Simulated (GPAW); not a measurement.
**BaF2 (Frankdicksonite): what the settings do to the optical spectrum**

Aim: to see which settings the spectrum of BaF2 (Frankdicksonite) depends on, and what each costs.

Program: GPAW 26.7.0. Level of theory: DFT, PBE, plane-wave PAW (GPAW data sets), scalar-relativistic, RPA, optical limit. Results are calculated unless marked as measured.

## (1) Set-up

Symmetry: Fm-3m, No. 225, cubic system. Conventional cell: a = 6.200 Å, b = 6.200 Å, c = 6.200 Å, α = 90.00°, β = 90.00°, γ = 90.00°. Nearest to Ba lie 8 F at 2.68 Å. F has 4 Ba at 2.68 Å nearest. Farther neighbours and most contacts between anions are not listed.

## (2) Ground state

First the ground state: is it a metal or has it a gap?

This step: DFT, PBE, plane-wave PAW (GPAW data sets), scalar-relativistic, ground state (GPAW 26.7.0).

Input file gs.py:

```python
from ase import Atoms
from ase.dft.bandgap import bandgap
from gpaw import GPAW, PW, FermiDirac

atoms = Atoms(['Ba', 'F', 'F'],
              cell=[[0.000000000000, 3.100050000000, 3.100050000000],
                    [3.100050000000, 0.000000000000, 3.100050000000],
                    [3.100050000000, 3.100050000000, 0.000000000000]],
              scaled_positions=[[0.000000000000, 0.000000000000, 0.000000000000],
                                [0.750000000000, 0.750000000000, 0.750000000000],
                                [0.250000000000, 0.250000000000, 0.250000000000]],
              pbc=[True, True, True])
atoms.calc = GPAW(mode=PW(500), xc='PBE', kpts={'size': (6, 6, 6), 'gamma': True},
                  occupations=FermiDirac(0.05), maxiter=150, txt='gs.txt')
print('energy (eV)', atoms.get_potential_energy())
print('Fermi level (eV)', atoms.calc.get_fermi_level())
print('valence electrons', atoms.calc.get_number_of_electrons())
print('gap (eV)', bandgap(atoms.calc, output=None)[0])
print('direct gap (eV)', bandgap(atoms.calc, direct=True, output=None)[0])
atoms.calc.write('gs.gpw')
```

The run is started by

```bash
> OMP_NUM_THREADS=1 python gs.py
```

Numbers of over 12 decimals in the logs are rounded to 6 here.

Log:

```text
__  _  _
 | _ |_)|_||  |
 |__||  | ||/\| - 26.7.0

Versions:
  Python: 3.12.14
  ASE:    3.29.0
  Numpy:  2.5.5
  Scipy:  1.18.1
  Libxc:  7.0.0

Input parameters:
  mode=PW(ecut=500.0),
  kpts=MonkhorstPack(size=(6, 6, 6), gamma=True),
  maxiter=150,
  occupations=Occupations(name='fermi-dirac', width=0.05, fixmagmom=False),
  xc=XC(name='PBE')

Diagonalizing LCAO Hamiltonian
Converting LCAO to pw mode

[...]
|         11 |         1.765 |     2.000 |
|         12 |         8.626 |     0.000 |

Gap: 6.796 eV
Transition (v -> c):
  (s=0, k=3, n=11, [0.33, 0.17, 0.17]) -> (s=0, k=0, n=12, [0.00, 0.00, 0.00])
Direct/indirect transitions are different
Direct gap: 6.861 eV
Transition at: (s=0, k=0, n=11, [0.00, 0.00, 0.00])

--- standard output ---
energy (eV) -16.796825
Fermi level (eV) 4.035568
valence electrons 24.0
gap (eV) 6.795843
direct gap (eV) 6.860908
[key lines of the parts left out:]
Converged in 9 steps
Free energy:     -16.796825
dipole moment: (-37.506998, -37.506998, -37.506998)  # |e|*Ang
```

Wall time 6.2 s (1 thread of Arm Neoverse V2, shared host); peak memory 0.14 GiB.

This step gave:

| Item | Value |
| --- | --- |
| energy | -16.80 eV |
| Fermi energy | 4.036 eV |
| gap on the k-mesh | 6.796 eV |
| direct gap on the mesh | 6.861 eV |
| electrons | 24 |

There is a gap, 6.80 eV on this mesh (points off the mesh can give less), so no carriers' term is needed.

## (3) Bands for the response

At the fixed density, many empty bands are solved on the mesh of the response, since the spectrum sums over them.

This step: DFT, PBE, plane-wave PAW (GPAW data sets), scalar-relativistic, bands at fixed density (GPAW 26.7.0).

Input file nscf.py:

```python
from ase.dft.bandgap import bandgap
from gpaw import GPAW, FermiDirac

calc = GPAW('gs.gpw').fixed_density(kpts={'size': (8, 8, 8), 'gamma': True}, nbands=47, convergence={'bands': 41},
                                    occupations=FermiDirac(0.001), txt='nscf.txt')
print('gap (eV)', bandgap(calc, output=None)[0])
print('direct gap (eV)', bandgap(calc, direct=True, output=None)[0])
print('top band over the Fermi level (eV)', min(calc.get_eigenvalues(kpt=k)[40] for k in range(len(calc.get_ibz_k_points()))) - calc.get_fermi_level())
calc.write('full.gpw', mode='all')
```

The run is started by

```bash
> OMP_NUM_THREADS=1 python nscf.py
```

Log:

```text
Diagonalizing LCAO Hamiltonian
Converting LCAO to pw mode
convergence criteria:
- Maximum integral of absolute [eigenst]ate change: 4e-08 eV^2 / valence electron
maximum number of iterations: 150

SCF iterations
|iter     |      energy | eigst |  dens |
|iter:   1||             | +3.54 |       |
|iter:   2||             | +2.25 |       |
|iter:   3||             | +1.31 |       |
[...]
|iter:  12||             | -6.76 |       |
|iter:  13||             | -7.35 |       |
|iter:  14||             | -7.79c|       |
SCF steps: 14
  __  _  _
 | _ |_)|_||  |
 |__||  | ||/\| - 26.7.0

Versions:
  Python: 3.12.14
  ASE:    3.29.0
  Numpy:  2.5.5
  Scipy:  1.18.1
  Libxc:  7.0.0

Input parameters:
  mode=PW(ecut=500.0),
  convergence={'bands': 41},
  gpts=array([24, 24, 24]),
  kpts=MonkhorstPack(size=(8, 8, 8), gamma=True),
  maxiter=150,
  nbands=47,
  occupations=Occupations(name='fermi-dirac', width=0.001, fixmagmom=False),
  parallel={},
  xc=XC(name='PBE')

--- standard output ---
gap (eV) 6.782630
direct gap (eV) 6.860908
top band over the Fermi level (eV) 32.024136
```

It took 43 s on 1 thread; peak memory 0.19 GiB.

Numbers from this step:

| Quantity | Value |
| --- | --- |
| gap on the k-mesh | 6.783 eV |

## (4) Dielectric function, RPA

Local fields let the induced charge screen the field inside the cell, which as a rule lowers ε, most along directions where the density is uneven.

This step: DFT, PBE, plane-wave PAW (GPAW data sets), scalar-relativistic, RPA, optical limit (GPAW 26.7.0).

Input file df.py:

```python
from gpaw.response.df import DielectricFunction

df = DielectricFunction('full.gpw', frequencies={'type': 'nonlinear', 'domega0': 0.03, 'omega2': 8},
                        ecut=50,
                        eta=0.15,
                        nbands=41,
                        txt='df.txt')
for direction in ['x']:
    df.get_dielectric_function(xc='RPA', direction=direction, filename=f'df_{direction}.csv')
```

The run is started by

```bash
> OMP_NUM_THREADS=1 python df.py
```

Log:

```text
Using integrator: PointIntegrator
NonLinearFrequencyDescriptor(from 0.000 to 59.990 eV, 488 points)
Nonperiodic BCs:  [False False False]
Using integrator: PointIntegrator
NonLinearFrequencyDescriptor(from 0.000 to 59.990 eV, 488 points)
Nonperiodic BCs:  [False False False]

Calculating chi0 body with:
    Ground state adapter containing:
    Number of spins: 1
    Number of kpoints: 512
    Number of irreducible kpoints: 29
    Number of completely occupied states: 12
    Number of partially occupied states: 12

    Linear response parametrization:
    q_c: [0.0, 0.0, 0.0]
[...]
Calculating chi0 optical extensions with:
    Ground state adapter containing:
    Number of spins: 1
    Number of kpoints: 512
    Number of irreducible kpoints: 29
    Number of completely occupied states: 12
    Number of partially occupied states: 12

    Linear response parametrization:
    Number of frequency points: 488
    Planewave cutoff: 50.0
    Number of bands: 41
    Number of planewaves: 59
    Broadening (eta): 0.15
Integrating chi0 head and wings.

Symmetries of q_c:
    Direct symmetries (Uq -> q): 48
    Indirect symmetries (TUq -> q): 0
In total 48 allowed symmetries.

29 groups of equivalent kpoints. 94.3359375% reduction.

Integral kind: spectral function wings
```

Elapsed: 7.6 s, on 1 thread; peak memory 0.3 GiB.

Numbers from this step:

- electronic dielectric constant ε∞, mean over x, y and z (by symmetry where fewer were run): 2.242
- main peak of Im epsilon, first axis: 9.799 eV

The Im ε, E ∥ x has structure finer than the step of the table below, so its rows give means over 0.25 eV, whole bins alone (the curve runs from 0 to 14.0 eV). Peaks (eV: height): 9.820: 3.79, 11.944: 2.38.

Values under the direct gap are tails of Lorentzian lines. Im ε, E ∥ x against photon energy; means over each step:

photon energy (eV), Im ε, E ∥ x and a bar:
```
     0.25       0.00 
     0.50       0.00 
     0.75       0.00 
     1.00       0.00 
     1.25       0.00 
     1.50       0.00 
     1.75       0.00 
     2.00       0.01 
     2.25       0.01 
     2.50       0.01 
     2.75       0.01 
     3.00       0.01 
     3.25       0.01 
     3.50       0.01 
     3.75       0.01 
     4.00       0.01 
     4.25       0.02 
     4.50       0.02 
     4.75       0.02 
     5.00       0.02 
     5.25       0.03 
     5.50       0.03 
     5.75       0.04 
     6.00       0.04 
     6.25       0.05 
     6.50       0.07 #
     6.75       0.12 #
     7.00       0.20 ##
     7.25       0.40 ###
     7.50       0.42 ###
     7.75       0.64 #####
     8.00       0.84 #######
     8.25       0.92 ########
     8.50       1.02 ########
     8.75       1.24 ##########
     9.00       1.61 #############
     9.25       2.16 ##################
     9.50       3.09 #########################
     9.75       3.65 ##############################
    10.00       3.30 ###########################
    10.25       3.00 #########################
    10.50       2.99 #########################
    10.75       2.60 #####################
    11.00       1.98 ################
    11.25       1.64 ##############
    11.50       1.64 ##############
    11.75       2.16 ##################
    12.00       2.26 ###################
    12.25       1.68 ##############
    12.50       1.30 ###########
    12.75       0.96 ########
    13.00       0.61 #####
    13.25       0.51 ####
    13.50       0.39 ###
    13.75       0.43 ####
```

## (5) Scissors of 0.4 eV

The gap is opened by hand; the transitions move up and the static response falls.

Edit df.py of step 4 so:

```diff
@@ -6,2 +6,3 @@
                         nbands=41,
+                        eshift=0.4,
                         txt='df.txt')
```

The run is started by

```bash
> OMP_NUM_THREADS=1 python df.py
```

Log:

```text
Using integrator: PointIntegrator
NonLinearFrequencyDescriptor(from 0.000 to 59.990 eV, 488 points)
Nonperiodic BCs:  [False False False]
Using integrator: PointIntegrator
NonLinearFrequencyDescriptor(from 0.000 to 59.990 eV, 488 points)
Nonperiodic BCs:  [False False False]

Calculating chi0 body with:
    Ground state adapter containing:
    Number of spins: 1
    Number of kpoints: 512
    Number of irreducible kpoints: 29
    Number of completely occupied states: 12
    Number of partially occupied states: 12

    Linear response parametrization:
    q_c: [0.0, 0.0, 0.0]
[...]
Calculating chi0 optical extensions with:
    Ground state adapter containing:
    Number of spins: 1
    Number of kpoints: 512
    Number of irreducible kpoints: 29
    Number of completely occupied states: 12
    Number of partially occupied states: 12

    Linear response parametrization:
    Number of frequency points: 488
    Planewave cutoff: 50.0
    Number of bands: 41
    Number of planewaves: 59
    Broadening (eta): 0.15
Integrating chi0 head and wings.

Symmetries of q_c:
    Direct symmetries (Uq -> q): 48
    Indirect symmetries (TUq -> q): 0
In total 48 allowed symmetries.

29 groups of equivalent kpoints. 94.3359375% reduction.

Integral kind: spectral function wings
```

Wall time 7.6 s (1 thread); peak memory 0.3 GiB.

This step gave:

```
electronic dielectric constant ε∞, mean over x, y and z (by symmetry where fewer were run) : 2.207
main peak of Im epsilon, first axis                                                        : 10.20 eV
```

The Im ε has structure finer than the step of the table below, so its rows give means over 0.25 eV, whole bins alone (the curve runs from 0 to 14.0 eV). Peaks (eV: height): base run 9.820: 3.79, 11.944: 2.38; scissors of 0.4 eV 10.235: 3.77, 12.342: 2.38.

The runs together. Table of Im ε by photon energy; means over each step:

```
photon energy (eV)  base run  scissors of 0.4 eV
              0.25    6.3e-4              5.6e-4
              0.50   0.00126             0.00112
              0.75   0.00189             0.00169
              1.00   0.00255             0.00228
              1.25   0.00322             0.00287
              1.50   0.00392             0.00349
              1.75   0.00464             0.00413
              2.00   0.00541             0.00481
              2.25   0.00622             0.00552
              2.50   0.00709             0.00627
              2.75   0.00802             0.00707
              3.00   0.00903             0.00794
              3.25    0.0101             0.00887
              3.50    0.0114             0.00990
              3.75    0.0127              0.0110
              4.00    0.0142              0.0123
              4.25    0.0160              0.0137
              4.50    0.0180              0.0153
              4.75    0.0203              0.0171
              5.00    0.0230              0.0192
              5.25    0.0263              0.0216
              5.50    0.0304              0.0246
              5.75    0.0357              0.0282
              6.00    0.0428              0.0327
              6.25    0.0534              0.0386
              6.50    0.0721              0.0468
              6.75     0.118              0.0595
              7.00     0.205              0.0859
              7.25     0.402               0.146
              7.50     0.422               0.280
              7.75     0.639               0.422
              8.00     0.836               0.480
              8.25     0.916               0.753
              8.50      1.02               0.853
              8.75      1.24               0.974
              9.00      1.61                1.05
              9.25      2.16                1.43
              9.50      3.09                1.71
              9.75      3.65                2.62
             10.00      3.30                3.32
             10.25      3.00                3.63
             10.50      2.99                3.13
             10.75      2.60                2.96
             11.00      1.98                2.93
             11.25      1.64                2.31
             11.50      1.64                1.82
             11.75      2.16                1.59
             12.00      2.26                1.82
             12.25      1.68                2.30
             12.50      1.30                2.06
             12.75     0.959                1.50
             13.00     0.611                1.17
             13.25     0.513               0.804
             13.50     0.390               0.556
             13.75     0.428               0.464
```

ε∞ goes from 2.24 to 2.21 and the main peak goes from 9.80 to 10.2 eV, at about the same cost with the bands' step included (this step alone took 7.6 s, against 7.6 s).

## (6) Scissors of 0.8 eV

A scissors shift moves all empty bands up rigidly, as a cheap stand-in for the quasiparticle correction.

Edit df.py of step 5 so:

```diff
@@ -6,3 +6,3 @@
                         nbands=41,
-                        eshift=0.4,
+                        eshift=0.8,
                         txt='df.txt')
```

The run is started by

```bash
> OMP_NUM_THREADS=1 python df.py
```

Log:

```text
Using integrator: PointIntegrator
NonLinearFrequencyDescriptor(from 0.000 to 59.990 eV, 488 points)
Nonperiodic BCs:  [False False False]
Using integrator: PointIntegrator
NonLinearFrequencyDescriptor(from 0.000 to 59.990 eV, 488 points)
Nonperiodic BCs:  [False False False]

Calculating chi0 body with:
    Ground state adapter containing:
    Number of spins: 1
    Number of kpoints: 512
    Number of irreducible kpoints: 29
    Number of completely occupied states: 12
    Number of partially occupied states: 12

    Linear response parametrization:
    q_c: [0.0, 0.0, 0.0]
[...]
Calculating chi0 optical extensions with:
    Ground state adapter containing:
    Number of spins: 1
    Number of kpoints: 512
    Number of irreducible kpoints: 29
    Number of completely occupied states: 12
    Number of partially occupied states: 12

    Linear response parametrization:
    Number of frequency points: 488
    Planewave cutoff: 50.0
    Number of bands: 41
    Number of planewaves: 59
    Broadening (eta): 0.15
Integrating chi0 head and wings.

Symmetries of q_c:
    Direct symmetries (Uq -> q): 48
    Indirect symmetries (TUq -> q): 0
In total 48 allowed symmetries.

29 groups of equivalent kpoints. 94.3359375% reduction.

Integral kind: spectral function wings
```

Run time: 7.5 s. Hardware: 1 thread; peak memory 0.3 GiB.

Numbers from this step:

| Quantity | Value |
| --- | --- |
| electronic dielectric constant ε∞, mean over x, y and z (by symmetry where fewer were run) | 2.173 |
| main peak of Im epsilon, first axis | 10.60 eV |

The Im ε has structure finer than the step of the table below, so its rows give means over 0.5 eV, whole bins alone (the curve runs from 0 to 14.0 eV). Peaks (eV: height): base run 9.82: 3.79, 11.94: 2.38; scissors of 0.8 eV 10.59: 3.80, 12.75: 2.37.

The runs together. Im ε against photon energy; means over each step:

```
photon energy (eV)  base run  scissors of 0.8 eV
               0.5   0.00126             0.00101
               1.0   0.00255             0.00204
               1.5   0.00392             0.00313
               2.0   0.00542             0.00430
               2.5   0.00710             0.00558
               3.0   0.00904             0.00703
               3.5    0.0114             0.00872
               4.0    0.0143              0.0107
               4.5    0.0180              0.0132
               5.0    0.0231              0.0163
               5.5    0.0306              0.0204
               6.0    0.0433              0.0263
               6.5    0.0754              0.0353
               7.0     0.228              0.0521
               7.5     0.460               0.111
               8.0     0.817               0.339
               8.5      1.03               0.594
               9.0      1.61               0.906
               9.5      3.05                1.21
              10.0      3.35                2.09
              10.5      2.93                3.46
              11.0      2.01                3.07
              11.5      1.73                2.67
              12.0      2.16                1.73
              12.5      1.30                2.02
              13.0     0.654                1.83
              13.5     0.413                1.02
```

ε∞ goes from 2.24 to 2.17 and the main peak goes from 9.80 to 10.6 eV, at about the same cost with the bands' step included (this step alone took 7.5 s, against 7.6 s).

(Part 1 of 2 ends here.)

[Machine, clock and banner lines and Python warnings are left out of the logs.]

[Logs are printed without paths, hosts, clocks, repeated set-up lines and the standing remarks that a program may print on its own settings, such as how far it seeks lower states.]

[Hosts, paths, dates, database ids (printed as entryN), source tags and the programs' standing remarks are cut or masked in the printed files.]
